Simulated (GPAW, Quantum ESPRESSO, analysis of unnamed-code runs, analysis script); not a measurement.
Entries from a set of simulations; values are calculated unless marked as measured.

### Where H_i puts its levels in Li2O (Fm-3m) (GPAW)

The cell holds 82 atoms: 54 Li, 27 O and 1 H. Its edges and angles: a = 9.719 Å, b = 9.719 Å, c = 9.719 Å, α = 60.0°, β = 60.0°, γ = 60.0°. It derives from Li2O (space group Fm-3m). Nearest the centre at fractional (0.708, 0.375, 0.708): Li71 at 1.00 Å, O72 at 1.02 Å, H82 at 1.87 Å, Li34 at 1.88 Å, Li40 at 1.89 Å, Li58 at 1.93 Å, Li44 at 2.48 Å, Li62 at 2.51 Å.

| Quantity | Value |
| --- | --- |
| method | GPAW plane-wave PAW DFT, PBEsol; relaxation of all atoms of a defect supercell (and 2 further levels or steps) |
| program | GPAW 26.7.0 and analysis script |
| settings of one run | k points one point (1/4, 1/4, 1/4), mode pw, nbands 117, convergence density: 1e-05, forces: 0.001, cutoff 550 eV, ecut scale 550, cell from relaxed with Quantum ESPRESSO at this level in an earlier run |
| cost | 3 runs, 33 min in all on 8 MPI ranks of Arm Neoverse V2, shared host (the runs of this entry) |
| notes | Keep in mind: one k-point off the zone centre stands for the whole zone; PBEsol makes the gap too small and tends to spread out bound carriers. |
| gap of the host | 4.87 eV |
| level (plus 1/minus 1) | 2.65 eV above the valence top |
| formation energy at charge plus 1, Fermi level at the valence top, the exchanged atoms from their elements | -0.99 eV |
| formation energy at charge 0, Fermi level at the valence top, the exchanged atoms from their elements | 2.19 eV |
| formation energy at charge minus 1, Fermi level at the valence top, the exchanged atoms from their elements | 4.31 eV |

With GPAW, H_i has (+1/−1) at 2.65 eV above the valence top, in a gap of 4.87 eV (charges −1 to +1 were run). The largest correction, 0.298 eV at charge +1, is 0.323 eV from the point charge and -0.025 eV from the shift.

[Hosts, paths, dates, database ids (printed as entryN), source tags and the programs' standing remarks are cut or masked in the printed files.]

[This study's Quantum ESPRESSO runs used version 7.5.]
